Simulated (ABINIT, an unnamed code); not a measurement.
# Quasiparticle gap of AlOCl (Pmmn) in ABINIT, part 3 of 3

How does a plane-wave GW calculation on AlOCl (Pmmn) run from the first input to the gap?

ABINIT 10.8.3; PBEsol and many-body steps on it, plane waves. Known limits of the many-body steps: not at the basis limit; coarse k mesh.

So far. Step 3 (Bands along the symmetry lines): The gap is 5.723 eV, −0.026 eV from the run before at this level. Step 4 (Empty states on the mesh, 4×4×2 mesh, 312 bands): On this mesh the gap is 5.750 eV.

## Step 5: Screening, 4×4×2 mesh, 284 bands, screening to 217.7 eV

The RPA dielectric matrix is built and inverted for each q.

This step: RPA screening on PBEsol, plane waves, norm-conserving pseudopotentials.

run.abi

```
acell 3*1.0 Angstrom
rprim 
  3.141440150000 0.000000000000 0.000000000000
  0.000000000000 3.619023340000 0.000000000000
  0.000000000000 0.000000000000 7.925986600000
ntypat 3
znucl 13 17 8
natom 6
typat 1 1 2 2 3 3
xred 
  0.500000000000 0.000000000000 0.896373420000
  0.000000000000 0.500000000000 0.103626580000
  0.000000000000 0.000000000000 0.685550880000
  0.500000000000 0.500000000000 0.314449120000
  0.500000000000 0.500000000000 0.951388750000
  0.000000000000 0.000000000000 0.048611250000
pp_dirpath "pseudos"
pseudos "Al.upf, Cl.upf, O.upf"
ecut 36
ngkpt 4 4 2
nshiftk 1
shiftk 0 0 0
kptopt 1
chksymbreak 0
istwfk *1
occopt 1
irdwfk 1
optdriver 3
nband 284
ecuteps 8
inclvkb 2
awtr 1
symchi 1
indata_prefix "in"
outdata_prefix "out"
tmpdata_prefix "tmp"
```

The run is started by

```console
> OMP_NUM_THREADS=1 mpirun -n 4 abinit run.abi > log
```

Numbers of over 12 decimals in the logs are rounded to 6 here.

The log of the run:

```text
.Version 10.8.3 of ABINIT. v10.8.2 released Aug 2026.

 Symmetries : space group Pm m n (# 59); Bravais oP (primitive ortho.)
[... echo of the input left out ...]
== DATASET  1 ==================================================================
-   mpi_nproc: 4, omp_nthreads: 1 (-1 if OMP is not activated)

--- !DatasetInfo
iteration_state: {dtset: 1, }
dimensions: {natom: 6, nkpt: 18, mband: 284, nsppol: 1, nspinor: 1, nspden: 1, mpw: 6344, }
cutoff_energies: {ecut:  36.0, pawecutdg:  -1.0, }
electrons: {nelect:   3.20000000E+01, charge:   0.00000000E+00, occopt:   1.00000000E+00, tsmear:   1.00000000E-02, }

 SCREENING: Calculation of the susceptibility and dielectric matrices

 Based on a program developped by R.W. Godby, V. Olevano, G. Onida, and L. Reining.
 Incorporated in ABINIT by V. Olevano, G.-M. Rignanese, and M. Torrent.
.Using double precision arithmetic ; gwpc =  8

[... cell and pseudopotentials left out ...]
--------------------------------------------------------------------------------

 ==== K-mesh for the wavefunctions ====
 Number of points in the irreducible wedge :    18
[... list of points left out ...]
 Together with  8 symmetry operations and time-reversal symmetry
 yields    32 points in the full Brillouin Zone.

 ==== Q-mesh for the screening function ====
 Number of points in the irreducible wedge :    18
[... list of points left out ...]
 Together with  8 symmetry operations and time-reversal symmetry
 yields    32 points in the full Brillouin Zone.

 setmesh: FFT mesh size selected  =    30x   32x   64
          total number of points  =        61440

 vcoul_init : cutoff-mode = AUXILIARY_FUNCTION
 q-points for optical limit:   1
     1)      0.000010    0.000020    0.000030

- screening: taking advantage of time-reversal symmetry
- Maximum band index for partially occupied states nbvw = 16
- Remaining bands to be divided among processors   nbcw = 268
- Number of bands treated by each node ~67

 Number of electrons calculated from density =   32.0000; Expected =   32.0000
 average of density, n =  0.052624
 r_s =    1.6554
 omega_plasma =   22.1282 [eV]

 calculating chi0 at frequencies [eV] :
  1    0.000000E+00    0.000000E+00
  2    0.000000E+00    2.212817E+01

--------------------------------------------------------------------------------
  q-point number  1        q = ( 0.000000, 0.000000, 0.000000) [r.l.u.]
--------------------------------------------------------------------------------
[... chi0 elements left out ...]
 For q-point:  0.000010 0.000020 0.000030
  dielectric constant =   2.8474
  dielectric constant without local fields =   3.3317

  Average fulfillment of the sum rule on Im[epsilon] for q-point    1 :     83.36  [%]
[... wings left out ...]
  q-point number  2        q = ( 0.250000, 0.000000, 0.000000) [r.l.u.]
--------------------------------------------------------------------------------
[... chi0 elements left out ...]
  Average fulfillment of the sum rule on Im[epsilon] for q-point    2 :     85.29  [%]

 [... 16 further q-points ...]
```

Hardware: 4 MPI ranks of Arm Neoverse V1, shared host.

This step gave:

```yaml
eps_infinity_with_local_fields_on_this_mesh_along_the_program_s_q_direction: 2.847
the_same_without_local_fields: 3.332
plasma_frequency: 22.13 eV
plane_waves_in_the_screening_matrix: 653
```

Local fields lower ε∞ by 15 %. On a Γ-centred mesh this coarse the value itself is usually too large, while a short band sum pulls it down.

## Step 6: Self-energy, 4×4×2 mesh, 284 bands, screening to 217.7 eV

The self-energy is evaluated for the states that the input lists, and the levels follow from it, in one-shot runs by the linearised quasiparticle equation.

This step: G0W0 on PBEsol, plane waves, norm-conserving pseudopotentials.

Edit run.abi of step 5 so:

```diff
@@ -27,8 +27,17 @@
 irdwfk 1
-optdriver 3
+optdriver 4
 nband 284
+gwcalctyp 0
+ecutsigx 36
+symsigma 1
+nkptgw 2
+kptgw 
+  0.5000000000 0.0000000000 0.0000000000
+  0.0000000000 0.0000000000 0.0000000000
+bdgw 
+  15 18
+  15 18
 ecuteps 8
-inclvkb 2
-awtr 1
-symchi 1
+irdscr 1
+ppmodel 1
 indata_prefix "in"
```

The log of the run:

```text
.Version 10.8.3 of ABINIT. v10.8.2 released Aug 2026.

 Symmetries : space group Pm m n (# 59); Bravais oP (primitive ortho.)
[... echo of the input left out ...]
== DATASET  1 ==================================================================
-   mpi_nproc: 4, omp_nthreads: 1 (-1 if OMP is not activated)

--- !DatasetInfo
iteration_state: {dtset: 1, }
dimensions: {natom: 6, nkpt: 18, mband: 284, nsppol: 1, nspinor: 1, nspden: 1, mpw: 6344, }
cutoff_energies: {ecut:  36.0, pawecutdg:  -1.0, }
electrons: {nelect:   3.20000000E+01, charge:   0.00000000E+00, occopt:   1.00000000E+00, tsmear:   1.00000000E-02, }

 SIGMA: Calculation of the GW corrections

 Based on a program developped by R.W. Godby, V. Olevano, G. Onida, and L. Reining.
 Incorporated in ABINIT by V. Olevano, G.-M. Rignanese, and M. Torrent.
.Using double precision arithmetic ; gwpc =  8

[... cell and pseudopotentials left out ...]
--------------------------------------------------------------------------------

 ==== K-mesh for the wavefunctions ====
 Number of points in the irreducible wedge :    18
[... list of points left out ...]
 Together with  8 symmetry operations and time-reversal symmetry
 yields    32 points in the full Brillouin Zone.

 ==== Q-mesh for screening function ====
 Number of points in the irreducible wedge :    18
[... list of points left out ...]
 Together with  8 symmetry operations and time-reversal symmetry
 yields    32 points in the full Brillouin Zone.

 vcoul_init : cutoff-mode = AUXILIARY_FUNCTION
 q-points for optical limit:   1
     1)      0.000010    0.000020    0.000030
 setmesh: FFT mesh size selected  =    36x   40x   81
          total number of points  =       116640

 Number of electrons calculated from density =   32.0000; Expected =   32.0000
 average of density, n =  0.052624
 r_s =    1.6554
 omega_plasma =   22.1282 [eV]

 === KS Band Gaps ===
  >>>> For spin  1
   Minimum direct gap =   5.9824 [eV], located at k-point      :   0.0000  0.0000  0.0000
   Fundamental gap    =   5.7498 [eV], Top of valence bands at :   0.5000  0.0000  0.0000
                                       Bottom of conduction at :   0.0000  0.0000  0.0000
 SIGMA fundamental parameters:
 PLASMON POLE MODEL  1
 number of plane-waves for SigmaX                 6247
 number of plane-waves for SigmaC and W            653
 number of plane-waves for wavefunctions          6247
 number of bands                                   284
 number of independent spin polarizations            1
 number of spinorial components                      1
 number of k-points in IBZ                          18
 number of q-points in IBZ                          18
 number of symmetry operations                       8
 number of k-points in BZ                           32
 number of q-points in BZ                           32
 number of frequencies for dSigma/dE                 9
 frequency step for dSigma/dE [eV]                0.25
 number of omega for Sigma on real axis              0
 max omega for Sigma on real axis  [eV]           0.00
 zcut for avoiding poles [eV]                     0.10

 EPSILON^-1 parameters (SCR file):
 dimension of the eps^-1 matrix on file            653
 dimension of the eps^-1 matrix used               653
 number of plane-waves for wavefunctions          6247
 number of bands                                   284
 number of q-points in IBZ                          18
 number of frequencies                               2
 number of real frequencies                          1
 number of imag frequencies                          1

 matrix elements of self-energy operator (all in [eV])

 Perturbative Calculation

--- !SelfEnergy_ee
iteration_state: {dtset: 1, }
kpoint     : [   0.500,    0.000,    0.000, ]
spin       : 1
KS_gap     :    6.924
QP_gap     :   10.218
Delta_QP_KS:    3.295
data: !SigmaeeData |
     Band     E0 <VxcDFT>   SigX SigC(E0)      Z dSigC/dE  Sig(E)    E-E0       E
       15   2.194 -14.573 -19.074   2.055   0.814  -0.229 -16.564  -1.991   0.203
       16   2.194 -14.573 -19.074   2.055   0.814  -0.229 -16.564  -1.991   0.203
       17   9.117 -11.582  -6.579  -3.454   0.842  -0.188 -10.278   1.304  10.421
       18   9.117 -11.582  -6.579  -3.454   0.842  -0.188 -10.278   1.304  10.421

--- !SelfEnergy_ee
iteration_state: {dtset: 1, }
kpoint     : [   0.000,    0.000,    0.000, ]
spin       : 1
KS_gap     :    5.982
QP_gap     :    8.771
Delta_QP_KS:    2.788
data: !SigmaeeData |
     Band     E0 <VxcDFT>   SigX SigC(E0)      Z dSigC/dE  Sig(E)    E-E0       E
       15   1.896 -15.169 -19.810   2.313   0.812  -0.232 -17.060  -1.890   0.005
       16   1.961 -15.735 -20.080   2.156   0.813  -0.229 -17.516  -1.781   0.180
       17   7.944 -11.467  -6.713  -3.562   0.845  -0.183 -10.460   1.007   8.950
       18   9.101 -10.147  -4.895  -3.789   0.852  -0.174  -8.900   1.246  10.347

== END DATASET(S) ==============================================================
================================================================================

 -outvars: echo values of variables after computation  --------
           etotal      0.0000000000E+00
            nband         284
             nkpt          18
          spgroup          59
 [... the other variables as echoed above ...]

 Calculation completed.
```

Hardware: 4 MPI ranks.

This step gave:

| Quantity | Value |
| --- | --- |
| G0W0 gap on the points computed | 8.747 eV |
| starting gap on the mesh | 5.750 eV |
| k of the valence top | 0.5, 0, 0 |
| k of the conduction bottom | 0, 0, 0 |
| Z at the valence top | 0.814 |
| Z at the conduction bottom | 0.845 |
| least direct G0W0 gap on the computed points | 8.77 eV |

The gap on the mesh goes from 5.75 eV to 8.75 eV, a correction of +3.00 eV.

Limits: finite bands, cutoff and mesh; coarse k mesh. v1 is the top filled band, c1 the lowest empty one. The levels before and after the correction (eV, zero at the valence-band top of each column):

```
           conduction bottom  valence top
Kohn-Sham               5.75         0.00
     G0W0               8.75         0.00
```

```
                     level  energy (eV)
Kohn-Sham  (0.5 0 0) v2-v1        0.000
Kohn-Sham  (0.5 0 0) c1-c2        6.924
Kohn-Sham             Γ v2       -0.298
Kohn-Sham             Γ v1       -0.233
Kohn-Sham             Γ c1        5.750
Kohn-Sham             Γ c2        6.907
     G0W0  (0.5 0 0) v2-v1        0.000
     G0W0  (0.5 0 0) c1-c2       10.218
     G0W0             Γ v2       -0.198
     G0W0             Γ v1       -0.023
     G0W0             Γ c1        8.747
     G0W0             Γ c2       10.144
```

## Step 8: Outcome

| Item | Value |
| --- | --- |
| PBEsol gap | 5.72 eV, indirect |
| G0W0 gap on the mesh | 8.75 eV |
| G0W0 gap over the zone (rigid shift) | 8.72 eV |
| GW settings | 4×4×2 mesh, 284 bands, screening to 217.7 eV, Godby-Needs plasmon pole |
| known limits | not at the basis limit; coarse k mesh |

**Reading.** G0W0 moves the gap on the mesh from 5.75 eV to 8.75 eV (+3.00 eV), with Z of 0.81 and 0.84 at the edges. The mesh misses the band edges by 0.03 eV in all; a rigid shift gives 8.72 eV for the zone. Local fields lower the RPA ε∞ on this mesh from 3.33 to 2.85; a Γ-centred mesh this coarse tends to raise both, most where the direct gap is narrow, while a short band sum lowers them. Only 2 of the mesh's irreducible points were corrected, so a valley elsewhere could overtake. The dearest step here is «screening». Bands and cutoff are finite, so the gap is not at the basis limit. The miss can reach some tenths of an eV and take either sign; the mesh is an error of its own. In the G0W0 run levels were corrected at 2 k points alone, so a gap called «on the mesh» is the least over those, and an edge elsewhere would be missed. The 4×4×2 mesh is coarse for this cell, which bears on the long-range parts of exchange and screening.

[Paths, hosts, dates, memory and timing lines, banners, echoed tables and standing remarks are left out of the program output.]

[Logs are printed without paths, hosts, clocks, repeated set-up lines and the standing remarks that a program may print on its own settings, such as how far it seeks lower states.]

[Runs of the session that timed out or met a known fault of the program may be left out.]

[Hosts, paths, dates, database ids (printed as entryN), source tags and the programs' standing remarks are cut or masked in the printed files.]

[G0W0 gaps are taken among the corrected bands and points alone; a level outside them can change the order at an edge.]

[Where the unnamed code stands beside ABINIT at settings called matched, ABINIT's density can come from a denser mesh and the files from another edition; pairs whose starting gaps differed by over 0.03 eV were left out, so agreement reads better than it is.]
